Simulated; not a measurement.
# GaN (P6_3mc): G0W0 against the exchange fraction of its start, part 2 of 2

How do the start's gap and the G0W0 gap of GaN (P6_3mc) follow the exact-exchange fraction?

G0W0 on a series of starts, plane waves, PAW. Known limits of the many-body steps: not at the basis limit; no spin-orbit coupling.

So far. Step 5 (Start PBE with 30 % screened exact exchange): Against the run with 9×9×4 mesh, 190 empty bands, screening to 150 eV, PAW set soft_1 files on PBE with 10 % screened exact exchange, the gap moves by +0.46 eV, while the start moved by +1.04 eV.

The database entry behind the starting cell has ideal inner coordinates that were not refined, so it need not match the best structure at ambient conditions.

### Step 6. Start PBE with 40 % screened exact exchange

This step: G0W0 on PBE, screened, (fraction 0.4, omega 0.2078 1/A), plane waves, PAW; PAW set soft_1.

Input file input.yaml:

```yaml
crystal:
  lattice:
    - [3.19, 0.0, 0.0]
    - [-1.595, 2.7626210381, 0.0]
    - [0.0, 0.0, 5.189]
  atoms:
    - { symbol: Ga, position: [0.6666666667, 0.3333333333, 0.0] }
    - { symbol: Ga, position: [0.3333333333, 0.6666666667, 0.5] }
    - { symbol: "N", position: [0.6666666667, 0.3333333333, 0.375] }
    - { symbol: "N", position: [0.3333333333, 0.6666666667, 0.875] }
kpoints:
  mp_grid: { grid: [9, 9, 4] }
hamiltonian:
  xc:
    exchange: pbe
    correlation: pbe
    exx: { coeff: 0.4, omega: 0.2078 }
  pseudopotentials: { kind: paw, paw: { folder: soft_1 } }
scf:
  occupations: { method: fixed }
gw:
  n_empty_bands: 190
  ecut_chi: 150.0
  qp_bands: [v2, c2]
  qp_kpoints: band_edges
  screening: { model: contour_deformation }
```

The run is started by

```
$ dft run input.yaml --threads 4 --pin off --max-ram 138240MiB --backend cuda --events-out ev --progress --plain --runs-dir out --devices 1 --max-vram 26GiB
```

Numbers of over 12 decimals in the logs are rounded to 6 here.

Log:

```text
GPUs: using 1 of 1 available (devices: 1).
[...]
GPU FFT provider: cuFFT
GPU libraries: cuBLAS 13.8.2, cuFFT 12.4.0, cuSOLVER 12.3.4
Crystal: 4 atoms, lattice volume = 45.729 Å³
Basis set: ecut = 420 eV, 917 PW (Γ)
Bands: 22, of which v1, the nominal top of the filled ones, is band 18 counted from 1 (17 counted from 0)
Symmetry: 12 space group operations
[...]
k-points: 36 of 324 (time reversal used)
[...]
1    19     13.4829   -10.9889    -3.6679   -14.9202  0.8407    13.7466    13.7462  root
     1    20     15.0010    -9.4453    -4.1532   -13.7894  0.8493    15.1921    15.1919  root
[...]
35    17      6.6664   -22.0937     2.7786   -19.5015  0.8124     6.8526     6.8529  root
    35    18      6.6664   -22.0937     2.7786   -19.5015  0.8124     6.8526     6.8529  root
    35    19     17.1071    -8.6503    -4.3652   -13.1627  0.8486    17.2543    17.2541  root
    35    20     17.1071    -8.6503    -4.3652   -13.1627  0.8486    17.2543    17.2541  root
[key lines of the parts left out:]
Free energy (F): -8337.579535 eV
Fermi energy:    8.320960 eV
```

Run time: 52 s. Hardware: 1 × NVIDIA H100 80GB HBM3 (shared by 3 runs) with 4 threads of AMD EPYC 7R13 (Zen 3), shared host; peak memory 2.1 GiB; 89 s of CPU time.

This step gave:

```
bands summed                                 : 208
RPA ε∞ on this mesh (eigenvalues)            : 3.942, 3.942, 4.041
plane waves in the screening matrix          : 197
G0W0 gap on the mesh                         : 3.967 eV
k of the valence top                         : 0, 0, 0
k of the conduction bottom                   : 0, 0, 0
starting gap on the mesh                     : 3.960 eV
least direct G0W0 gap on the computed points : 3.967 eV
```

Against the run with 9×9×4 mesh, 190 empty bands, screening to 150 eV, PAW set soft_1 files on PBE with 30 % screened exact exchange, the gap moves by +0.22 eV, while the start moved by +0.55 eV.

### Step 7. Start PBE with 60 % screened exact exchange

This step: G0W0 on PBE, screened, (fraction 0.6, omega 0.2078 1/A), plane waves, PAW; PAW set soft_1.

input.yaml, as its differences from that of step 6:

```diff
@@ -16,3 +16,3 @@
     correlation: pbe
-    exx: { coeff: 0.4, omega: 0.2078 }
+    exx: { coeff: 0.6, omega: 0.2078 }
   pseudopotentials: { kind: paw, paw: { folder: soft_1 } }
```

Log:

```text
GPUs: using 1 of 1 available (devices: 1).
[...]
GPU FFT provider: cuFFT
GPU libraries: cuBLAS 13.8.2, cuFFT 12.4.0, cuSOLVER 12.3.4
Crystal: 4 atoms, lattice volume = 45.729 Å³
Basis set: ecut = 420 eV, 917 PW (Γ)
Bands: 22, of which v1, the nominal top of the filled ones, is band 18 counted from 1 (17 counted from 0)
Symmetry: 12 space group operations
[...]
k-points: 36 of 324 (time reversal used)
[...]
1    19     13.8923   -10.4655    -3.6169   -14.1336  0.8565    13.9435    13.9435  root
     1    20     15.5162    -9.1064    -4.0060   -13.0400  0.8638    15.4438    15.4437  root
[...]
35    17      5.8677   -22.0363     2.5727   -20.2149  0.8302     6.6160     6.6191  root
    35    18      5.8677   -22.0363     2.5727   -20.2149  0.8302     6.6160     6.6191  root
    35    19     17.6150    -8.2802    -4.1747   -12.3458  0.8637    17.5059    17.5058  root
    35    20     17.6150    -8.2802    -4.1747   -12.3458  0.8637    17.5059    17.5058  root
[key lines of the parts left out:]
Free energy (F): -8338.771257 eV
Fermi energy:    7.589186 eV
```

Elapsed: 53 s, on 1 × NVIDIA H100 80GB HBM3 (shared by 3 runs) with 4 threads; peak memory 2.1 GiB.

This step gave:

| Quantity | Value |
| --- | --- |
| bands summed | 208 |
| RPA ε∞ on this mesh (eigenvalues) | 3.480, 3.480, 3.556 |
| plane waves in the screening matrix | 197 |
| G0W0 gap on the mesh | 4.398 eV |
| k of the valence top | 0, 0, 0 |
| k of the conduction bottom | 0, 0, 0 |
| starting gap on the mesh | 5.102 eV |
| least direct G0W0 gap on the computed points | 4.398 eV |

Against the run with 9×9×4 mesh, 190 empty bands, screening to 150 eV, PAW set soft_1 files on PBE with 40 % screened exact exchange, the gap moves by +0.43 eV, while the start moved by +1.14 eV.

### Step 8. The series

All with 9×9×4 mesh, 190 empty bands, screening to 150 eV, PAW set soft_1 files. The hybrids mix exact exchange into PBE, at short range alone; the row at zero is PBE. Times are wall times on 1 × NVIDIA H100 80GB HBM3 (shared by 3 runs) with 4 threads of AMD EPYC 7R13 (Zen 3), shared host, good to a factor of about two.

```
exact-exchange fraction  starting gap (eV)  G0W0 gap (eV)  shift (eV)  mean RPA ε∞  time
                      0               1.89           3.04       +1.15         5.68  28 s
                   0.05               2.13           3.16       +1.03         5.36  63 s
                    0.1               2.38           3.28       +0.90         5.09  75 s
                    0.3               3.41           3.74       +0.33         4.27  78 s
                    0.4               3.96           3.97       +0.01         3.97  52 s
                    0.6               5.10           4.40       −0.70         3.51  53 s
```

The parts of the quasiparticle energy at the two band edges (eV; QP = start + Σx + Σc − Vxc):

```
                                  run               edge  start      Σx     Σc     Vxc     Z     QP
                                  PBE        valence top   9.68  -23.79   2.93  -20.23  0.77   9.05
                                  PBE  conduction bottom  11.57  -11.64  -3.62  -15.77  0.81  12.09
PBE with 60 % screened exact exchange        valence top   7.59  -23.32   2.40  -21.67  0.83   8.33
PBE with 60 % screened exact exchange  conduction bottom  12.69  -10.16  -3.56  -13.76  0.86  12.73
```

For a hybrid start, Vxc holds its share of exact exchange.

### Step 9. What came out

| Item | Value |
| --- | --- |
| PBE | start 1.89 eV, G0W0 3.04 eV |
| PBE with 5 % screened exact exchange | start 2.13 eV, G0W0 3.16 eV |
| PBE with 10 % screened exact exchange | start 2.38 eV, G0W0 3.28 eV |
| PBE with 30 % screened exact exchange | start 3.41 eV, G0W0 3.74 eV |
| PBE with 40 % screened exact exchange | start 3.96 eV, G0W0 3.97 eV |
| PBE with 60 % screened exact exchange | start 5.10 eV, G0W0 4.40 eV |
| known limits | not at the basis limit; no spin-orbit coupling |

What this shows: From 0 to 0.6 the starting gap changes by +3.21 eV and the G0W0 gap by +1.36 eV, while the mean ε∞ goes from 5.68 to 3.51. The correction changes sign near 0.40, where start and G0W0 agree at about 3.97 eV. Bands and cutoff are finite, so the gap is not at the basis limit. The miss can reach some tenths of an eV and take either sign; the mesh is an error of its own. The many-body steps are scalar-relativistic: spin-orbit coupling is not in them.

[Paths, hosts, dates, memory and timing lines, banners, echoed tables and standing remarks are left out of the program output.]

[Logs are printed without paths, hosts, clocks, repeated set-up lines and the standing remarks that a program may print on its own settings, such as how far it seeks lower states.]

[Runs of the session that timed out or met a known fault of the program may be left out.]

[Cells called generated may have been cut or substituted from an entry of the Crystallography Open Database or the Materials Project.]

[Hosts, paths, dates, database ids (printed as entryN), source tags and the programs' standing remarks are cut or masked in the printed files.]
